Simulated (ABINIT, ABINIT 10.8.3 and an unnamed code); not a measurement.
# Excitons of SrTaNO2 (Pmm2): kernels and approximations

Aim: the absorption spectrum of SrTaNO2 (Pmm2) with electron-hole interaction, and what each part of the kernel does.

Main program and level: ABINIT 10.8.3 and the unnamed code; LDA and many-body steps on it, plane waves.

### Step 1. The structure

Symmetry: Pmm2, No. 25, orthorhombic system. Conventional cell: a = 4.055 Å, b = 4.098 Å, c = 4.076 Å, α = 90.00°, β = 90.00°, γ = 90.00°. Sr has 4 N at 2.81 to 2.94 Å and 8 O at 2.88 to 2.89 Å nearest. Ta has 4 O at 1.98 to 2.09 Å and 2 N at 2.05 Å nearest. N has 2 Ta at 2.05 Å and 4 Sr at 2.81 to 2.94 Å nearest. O has 2 Ta at 2.03 Å and 4 Sr at 2.89 Å nearest. O has 2 Ta at 1.98 to 2.09 Å and 4 Sr at 2.88 Å nearest. Farther neighbours and most contacts between anions are not listed.

As a file:

```cif
data_structure
_symmetry_space_group_name_H-M 'P 1'
_symmetry_Int_Tables_number 1
_cell_length_a 4.0555
_cell_length_b 4.0979
_cell_length_c 4.0757
_cell_angle_alpha 90.000
_cell_angle_beta 90.000
_cell_angle_gamma 90.000
_cell_volume 67.73
loop_
_atom_site_label
_atom_site_type_symbol
_atom_site_fract_x
_atom_site_fract_y
_atom_site_fract_z
_atom_site_occupancy
Sr1 Sr 0.00000 0.00000 0.00446 1
Ta2 Ta 0.50000 0.50000 0.51132 1
N3 N 0.50000 0.00000 0.48114 1
O4 O 0.00000 0.50000 0.50484 1
O5 O 0.50000 0.50000 0.99824 1
```

The cell and positions are those that the Materials Project relaxed with its own functionals (PBE, PBE+U or r2SCAN), kept fixed. Spin-orbit coupling is left out unless a step names it.

### Step 2. Empty states on the mesh, 2×2×2 mesh, 57 bands

This step: ABINIT 10.8.3; DFT, LDA, plane waves, norm-conserving pseudopotentials.

The sums over transitions need many empty states on a uniform mesh; this step solves for them.

run.abi

```
acell 3*1.0 Angstrom
rprim 
  4.055456000000 0.000000000000 0.000000000000
  0.000000000000 4.097852000000 0.000000000000
  0.000000000000 0.000000000000 4.075672000000
ntypat 4
znucl 38 73 7 8
natom 5
typat 1 2 3 4 4
xred 
  0.000000000000 0.000000000000 0.004458000000
  0.500000000000 0.500000000000 0.511321000000
  0.500000000000 0.000000000000 0.481143000000
  0.000000000000 0.500000000000 0.504843000000
  0.500000000000 0.500000000000 0.998236000000
pp_dirpath "pseudos"
pseudos "Sr.upf, Ta.upf, N.upf, O.upf"
ecut 36
ngkpt 2 2 2
nshiftk 1
shiftk 0 0 0
kptopt 1
chksymbreak 0
iscf -2
irdden 1
istwfk *1
nband 57
nbdbuf 4
tolwfr 1e-09
nstep 60
prtvol 0
indata_prefix "in"
outdata_prefix "out"
tmpdata_prefix "tmp"
```

The run is started by

```bash
> OMP_NUM_THREADS=1 mpirun -n 4 abinit run.abi > log
```

Numbers of over 12 decimals in the logs are rounded to 6 here.

The program printed:

```text
.Version 10.8.3 of ABINIT. v10.8.2 released Aug 2026.

 Symmetries : space group Pm m 2 (# 25); Bravais oP (primitive ortho.)
[... echo of the input left out ...]
== DATASET  1 ==================================================================
-   mpi_nproc: 4, omp_nthreads: 1 (-1 if OMP is not activated)

--- !DatasetInfo
iteration_state: {dtset: 1, }
dimensions: {natom: 5, nkpt: 8, mband: 57, nsppol: 1, nspinor: 1, nspden: 1, mpw: 4732, }
cutoff_energies: {ecut:  36.0, pawecutdg:  -1.0, }
[...]
1.02279    1.09494    1.09586    1.10020    1.11923    1.12074    1.12362    1.24382
   1.24868    1.25870    1.28367    1.28749    1.29667    1.34332    1.34928    1.39594
   1.41361
 prteigrs : prtvol=0 or 1, do not print more k-points.

== END DATASET(S) ==============================================================
================================================================================

 -outvars: echo values of variables after computation  --------
            nband          57
             nkpt           8
          spgroup          25
 [... the other variables as echoed above ...]

 Calculation completed.
```

Elapsed: 17 s, on 4 MPI ranks of Arm Neoverse V2, shared host; peak memory 0.37 GiB.

Numbers from this step:

```yaml
gap: 0.7105 eV
k_of_the_valence_top: 0, 0, 0.5
k_of_the_conduction_bottom: 0, 0, 0
least_direct_gap: 0.9023 eV
k_points_computed: 8
lowest_point_of_the_top_converged_band_above_the_valence_top: 27.48 eV
```

On this mesh the gap is 0.710 eV.

The density comes from a self-consistent run that is not shown.

### Step 3. Screening, 2×2×2 mesh, 53 bands, screening to 98 eV

The RPA dielectric matrix is built and inverted for each q.

This step: RPA screening on LDA, plane waves, norm-conserving pseudopotentials.

run.abi: that of step 2 with these lines changed.

```diff
@@ -23,10 +23,11 @@
 chksymbreak 0
-iscf -2
-irdden 1
 istwfk *1
-nband 57
-nbdbuf 4
-tolwfr 1e-09
-nstep 60
-prtvol 0
+occopt 1
+irdwfk 1
+optdriver 3
+nband 53
+ecuteps 3.6
+inclvkb 2
+awtr 1
+symchi 1
 indata_prefix "in"
```

The program printed:

```text
.Version 10.8.3 of ABINIT. v10.8.2 released Aug 2026.

 Symmetries : space group Pm m 2 (# 25); Bravais oP (primitive ortho.)
[... echo of the input left out ...]
== DATASET  1 ==================================================================
-   mpi_nproc: 4, omp_nthreads: 1 (-1 if OMP is not activated)

--- !DatasetInfo
iteration_state: {dtset: 1, }
dimensions: {natom: 5, nkpt: 8, mband: 53, nsppol: 1, nspinor: 1, nspden: 1, mpw: 4732, }
cutoff_energies: {ecut:  36.0, pawecutdg:  -1.0, }
[...]
--------------------------------------------------------------------------------
[... chi0 elements left out ...]
 For q-point:  0.000010 0.000020 0.000030
  dielectric constant =  24.3336
  dielectric constant without local fields =  27.7024

  Average fulfillment of the sum rule on Im[epsilon] for q-point    1 :     38.72  [%]
[... wings left out ...]
  q-point number  2        q = ( 0.500000, 0.000000, 0.000000) [r.l.u.]
--------------------------------------------------------------------------------
[... chi0 elements left out ...]
  Average fulfillment of the sum rule on Im[epsilon] for q-point    2 :     52.69  [%]

 [... 6 further q-points ...]
```

Run time: 10 s. Hardware: 4 MPI ranks; peak memory 0.78 GiB; 40 s of CPU time.

Numbers from this step:

- ε∞ with local fields, on this mesh, along the program's q direction: 24.33
- the same without local fields: 27.70
- plasma frequency: 28.54 eV
- plane waves in the screening matrix: 147

Local fields lower ε∞ by 12 %. On a Γ-centred mesh this coarse the value itself is usually too large, while a short band sum pulls it down.

### Step 4. Self-energy, 2×2×2 mesh, 53 bands, screening to 98 eV

The self-energy is evaluated for the states that the input lists, and the levels follow from it, in one-shot runs by the linearised quasiparticle equation.

This step: G0W0 on LDA, plane waves, norm-conserving pseudopotentials.

run.abi: that of step 3 with these lines changed.

```diff
@@ -26,8 +26,17 @@
 irdwfk 1
-optdriver 3
+optdriver 4
 nband 53
+gwcalctyp 0
+ecutsigx 36
+symsigma 1
+nkptgw 2
+kptgw 
+  0.0000000000 0.0000000000 0.5000000000
+  0.0000000000 0.0000000000 0.0000000000
+bdgw 
+  19 22
+  19 22
 ecuteps 3.6
-inclvkb 2
-awtr 1
-symchi 1
+irdscr 1
+ppmodel 1
 indata_prefix "in"
```

The program printed:

```text
.Version 10.8.3 of ABINIT. v10.8.2 released Aug 2026.

 Symmetries : space group Pm m 2 (# 25); Bravais oP (primitive ortho.)
[... echo of the input left out ...]
== DATASET  1 ==================================================================
-   mpi_nproc: 4, omp_nthreads: 1 (-1 if OMP is not activated)

--- !DatasetInfo
iteration_state: {dtset: 1, }
dimensions: {natom: 5, nkpt: 8, mband: 53, nsppol: 1, nspinor: 1, nspden: 1, mpw: 4732, }
cutoff_energies: {ecut:  36.0, pawecutdg:  -1.0, }
[...]
Band     E0 <VxcDFT>   SigX SigC(E0)      Z dSigC/dE  Sig(E)    E-E0       E
[...]
21   8.513 -14.565  -8.585  -3.841   0.813  -0.229 -12.825   1.740  10.253
       22   8.638 -14.463  -8.612  -3.722   0.815  -0.227 -12.728   1.736  10.373

== END DATASET(S) ==============================================================
================================================================================

 -outvars: echo values of variables after computation  --------
           etotal      0.0000000000E+00
            nband          53
             nkpt           8
          spgroup          25
 [... the other variables as echoed above ...]

 Calculation completed.
```

Run time: 4.3 s. Hardware: 4 MPI ranks; peak memory 0.69 GiB; 17 s of CPU time.

This step gave:

* G0W0 gap on the points computed: 1.687 eV
* starting gap on the mesh: 0.7105 eV
* k of the valence top: 0, 0, 0.5
* k of the conduction bottom: 0, 0, 0
* least direct G0W0 gap on the computed points: 1.797 eV

The gap on the mesh goes from 0.71 eV to 1.69 eV, a correction of +0.98 eV.

The gap opens by 0.977 eV; the next steps shift the empty bands rigidly by 0.977 eV. The least direct G0W0 gap is 1.797 eV, so this shift leaves the direct transitions +0.08 eV off.

### Step 5. Excitons

Optical absorption needs the electron-hole interaction, solved here in a basis of vertical transitions on the mesh.

This step: Bethe-Salpeter equation on LDA with a scissors shift, plane waves, norm-conserving pseudopotentials.

run.abi: that of step 4 with these lines changed.

```diff
@@ -26,17 +26,17 @@
 irdwfk 1
-optdriver 4
-nband 53
-gwcalctyp 0
-ecutsigx 36
-symsigma 1
-nkptgw 2
-kptgw 
-  0.0000000000 0.0000000000 0.5000000000
-  0.0000000000 0.0000000000 0.0000000000
-bdgw 
-  19 22
-  19 22
+optdriver 99
+bs_calctype 1
+mbpt_sciss 0.977 eV
+bs_loband 12
+nband 27
+bs_exchange_term 1
+bs_coulomb_term 11
+bs_coupling 0
+bs_algorithm 1
+bs_freq_mesh 0 8 0.05 eV
+zcut 0.15 eV
 ecuteps 3.6
+ecutwfn 18
+inclvkb 2
 irdscr 1
-ppmodel 1
 indata_prefix "in"
```

The program printed:

```text
.Version 10.8.3 of ABINIT. v10.8.2 released Aug 2026.

 Symmetries : space group Pm m 2 (# 25); Bravais oP (primitive ortho.)
[... echo of the input left out ...]
== DATASET  1 ==================================================================
-   mpi_nproc: 4, omp_nthreads: 1 (-1 if OMP is not activated)

--- !DatasetInfo
iteration_state: {dtset: 1, }
dimensions: {natom: 5, nkpt: 8, mband: 27, nsppol: 1, nspinor: 1, nspden: 1, mpw: 1711, }
cutoff_energies: {ecut:  18.0, pawecutdg:  -1.0, }
electrons: {nelect:   4.00000000E+01, charge:   0.00000000E+00, occopt:   1.00000000E+00, tsmear:   1.00000000E-02, }

 Exciton: Calculation of dielectric properties by solving the Bethe-Salpeter equation
 in frequency domain and reciprocal space on a transitions basis set.
 Based on a program developed by L. Reining, V. Olevano, F. Sottile,
 S. Albrecht, and G. Onida. Incorporated in ABINIT by M. Giantomassi.

.Using double precision arithmetic ; gwpc =  8

[... cell and pseudopotentials left out ...]
--------------------------------------------------------------------------------

 ==== K-mesh for the wavefunctions ====
 Number of points in the irreducible wedge :     8
[... list of points left out ...]
 Together with  4 symmetry operations and time-reversal symmetry
 yields     8 points in the full Brillouin Zone.

 ==== Q-mesh for the screening function ====
 Number of points in the irreducible wedge :     8
[... list of points left out ...]
 Together with  4 symmetry operations and time-reversal symmetry
 yields     8 points in the full Brillouin Zone.

 vcoul_init : cutoff-mode = AUXILIARY_FUNCTION
 q-points for optical limit:   1
     1)      0.000010    0.000020    0.000030
 setmesh: FFT mesh size selected  =    24x   24x   24
          total number of points  =        13824

 ==== Fundamental parameters for the solution of the Bethe-Salpeter equation: ====
 Algorithm: Direct diagonalization.
 Dimension of the v, W matrices,  npweps  = 147
 Cutoff for the wavefunctions,    npwwfn  = 1711
 Number of k-points in the IBZ,   nkibz   = 8
 Highest empty band included,     nband   = 27
 === Spin UP ===
 Number of resonant transitions          504
 Lowest occupied state                   12
 Highest occupied state                  20
 Lowest unoccupied state                 21
 Highest unoccupied state                27
 Minimum frequency [eV]           Emin    =   0.00
 Maximum frequency [eV]           Emax    =   8.00
 Frequency step [eV]              dE      =   0.05
 Lorentzian broadening [eV]       eta     =   0.15
 RPA L0 with KS energies and KS wavefunctions
 Scissors operator energy [eV] =          0.98
 Local fields effects (v term) included
 Excitonic effects (W term) included
 Full W_GG' included
 W is read from an external SCR file
 Resonant-only calculation (Hermitian case)

 Calculating epsilon_Macro(q-->0,w), along the following directions:
 q = (  1.219716  0.000000  0.000000) [r.l.u.]
 q = (  0.000000  1.232467  0.000000) [r.l.u.]
 q = (  0.000000  0.000000  1.225796) [r.l.u.]
 q = (  1.219716  0.000000  0.000000) [r.l.u.]
 q = (  0.000000  1.232467  0.000000) [r.l.u.]
 q = (  0.000000  0.000000  1.225796) [r.l.u.]
 Number of electrons calculated from density =   39.9735; Expected =   40.0000
 average of density, n =  0.087454
 r_s =    1.3976
 omega_plasma =   28.5263 [eV]

. Writing resonant excitonic Hamiltonian on file out_BSR; file size=   0.00 [Gb].
 Direct diagonalization of the resonant excitonic Hamiltonian, Matrix size= 504
. Using LAPACK sequential version.
 Excitonic eigenvalues in eV up to n=   32
   1.65797   1.65959   1.73492   1.73850   1.79519   1.83147   1.97239   2.29428
   2.30634   2.46564   2.67842   2.76056   3.18297   3.58070   3.92978   3.94150
   3.96844   3.97593   3.97693   4.06878   4.19107   4.21029   4.23056   4.32587
   4.35171   4.38012   4.39953   4.40045   4.40165   4.49768   4.50223   4.52368

 First excitonic eigenvalue=    1.66 [eV]
 Last  excitonic eigenvalue=   15.65 [eV]

 GW  direct gap       1.88  0.00 [eV]
 EXC direct gap       1.66  0.00 [eV]
 EXC binding energy   0.22  0.00 [eV]

 Excitonic eigenvalues up to the GW energy gap [eV]
  1 (  1.66  0.00)
  2 (  1.66  0.00)
  3 (  1.73  0.00)
  4 (  1.74  0.00)
  5 (  1.80  0.00)
  6 (  1.83  0.00)

 Macroscopic dielectric function:
 omega [eV] <KS_RPA_nlf>  <GW_RPA_nlf>  <BSE>
   0.0000  30.1210   0.0000  18.5374   0.0000  20.9851   0.0000
   0.0500  30.1643   0.2814  18.5447   0.0444  20.9960   0.0670
   0.1000  30.2948   0.5698  18.5665   0.0891  21.0287   0.1347
   0.1500  30.5156   0.8726  18.6030   0.1344  21.0836   0.2034
   0.2000  30.8312   1.1981  18.6544   0.1806  21.1610   0.2740
   0.2500  31.2489   1.5562  18.7211   0.2280  21.2616   0.3469
   0.3000  31.7781   1.9593  18.8034   0.2769  21.3862   0.4230
   0.3500  32.4315   2.4234  18.9020   0.3277  21.5360   0.5029
   0.4000  33.2254   2.9695  19.0174   0.3808  21.7123   0.5877
   0.4500  34.1804   3.6270  19.1506   0.4367  21.9166   0.6782

 Writing KS-RPA macroscopic dielectric function without local fields to file: out_RPA_NLF_MDF
 Writing GW-RPA macroscopic dielectric function without local fields to file: out_GW_NLF_MDF
 Writing EXC Macroscopic dielectric function to file: out_EXC_MDF

== END DATASET(S) ==============================================================
================================================================================

 -outvars: echo values of variables after computation  --------
           etotal      0.0000000000E+00
            nband          27
             nkpt           8
          spgroup          25
 [... the other variables as echoed above ...]

 Calculation completed.
```

Elapsed: 11 s, on 4 MPI ranks; peak memory 0.45 GiB.

Numbers from this step:

| Property | Result |
| --- | --- |
| direct gap of the transition levels | 1.879 eV |
| transitions in the window | 504 |
| first strong exciton (over a fiftieth of the strongest listed) | 1.658 eV |
| lowest state | 1.658 eV |
| binding of the lowest state below the direct gap | 0.2209 eV |
| Coulomb term of one mesh cell | 0.2061 eV |

The binding is 1.1 times the screened Coulomb term of one mesh cell (0.21 eV), so it is not shown settled.

The lowest state lies at 1.658 eV, 0.221 eV under the direct gap.

Lines within 3 meV are set at the lowest of them, and the highest group, which the list may cut short, is left out. Exciton lines, with heights relative to the strongest:

```csv
position (eV),lines merged,"oscillator strength, relative"
1.658,2,20
1.735,1,4.0
1.738,1,7.6
1.795,1,100
1.831,1,0.0
1.972,1,1.1
2.294,1,0.0
2.306,1,35
2.466,1,8.0
2.678,1,19
2.761,1,2.6
3.183,1,7.4
3.581,1,0.0
3.930,1,0.0
```

Mean over the three Cartesian directions of q; broadening 0.15 eV; transition window only. Limits: finite bands, cutoff and mesh; no spin-orbit coupling; coarse k mesh; exciton not shown settled in the k mesh. The ε₂ by photon energy; read off at these points:

```csv
photon energy (eV),BSE,no electron-hole interaction,"Kohn-Sham, no shift"
0.00,0,0,0
0.20,0.274,0.181,1.20
0.40,0.588,0.381,2.97
0.60,0.997,0.626,6.78
0.80,1.61,0.958,19.2
1.00,2.65,1.46,57.1
1.05,3.04,1.62,60.8
1.20,4.79,2.30,33.7
1.40,10.5,3.95,16.7
1.60,31.9,8.06,21.8
1.80,63.3,22.5,22.4
2.00,25.8,60.4,15.4
2.20,21.5,30.0,8.78
2.30,26.4,19.4,10.1
2.40,22.5,16.9,9.46
2.60,16.6,21.7,4.06
2.80,11.3,23.6,2.74
3.00,6.04,13.9,3.13
3.20,6.56,9.05,6.67
3.40,3.67,8.79,9.15
3.60,3.52,3.87,10.0
3.80,6.99,2.80,4.78
3.95,13.0,3.05,4.07
4.00,12.4,3.38,4.38
4.20,6.46,7.50,5.80
4.40,7.40,9.12,5.99
4.60,4.58,9.61,9.02
4.80,4.59,4.53,7.33
5.00,7.17,4.66,6.61
5.20,7.19,5.65,6.17
5.40,11.2,6.34,4.74
5.60,7.12,9.26,3.90
5.80,6.30,7.02,3.24
6.00,5.38,6.69,4.86
6.20,5.97,6.06,5.51
6.40,4.60,4.66,4.66
6.60,3.85,3.77,3.61
6.80,6.29,3.37,4.72
7.00,6.27,5.03,3.31
7.20,4.61,5.67,3.14
7.40,3.70,4.37,3.87
7.60,4.80,3.78,3.60
7.80,4.04,4.62,7.90
```

[end of part 1 of 3]

[Paths, hosts, dates, memory and timing lines, banners, echoed tables and standing remarks are left out of the program output.]

[Logs are printed without paths, hosts, clocks, repeated set-up lines and the standing remarks that a program may print on its own settings, such as how far it seeks lower states.]

[Runs of the session that timed out or met a known fault of the program may be left out.]

[Hosts, paths, dates, database ids (printed as entryN), source tags and the programs' standing remarks are cut or masked in the printed files.]

[G0W0 gaps are taken among the corrected bands and points alone; a level outside them can change the order at an edge.]

[Where the unnamed code stands beside ABINIT at settings called matched, ABINIT's density can come from a denser mesh and the files from another edition; pairs whose starting gaps differed by over 0.03 eV were left out, so agreement reads better than it is.]
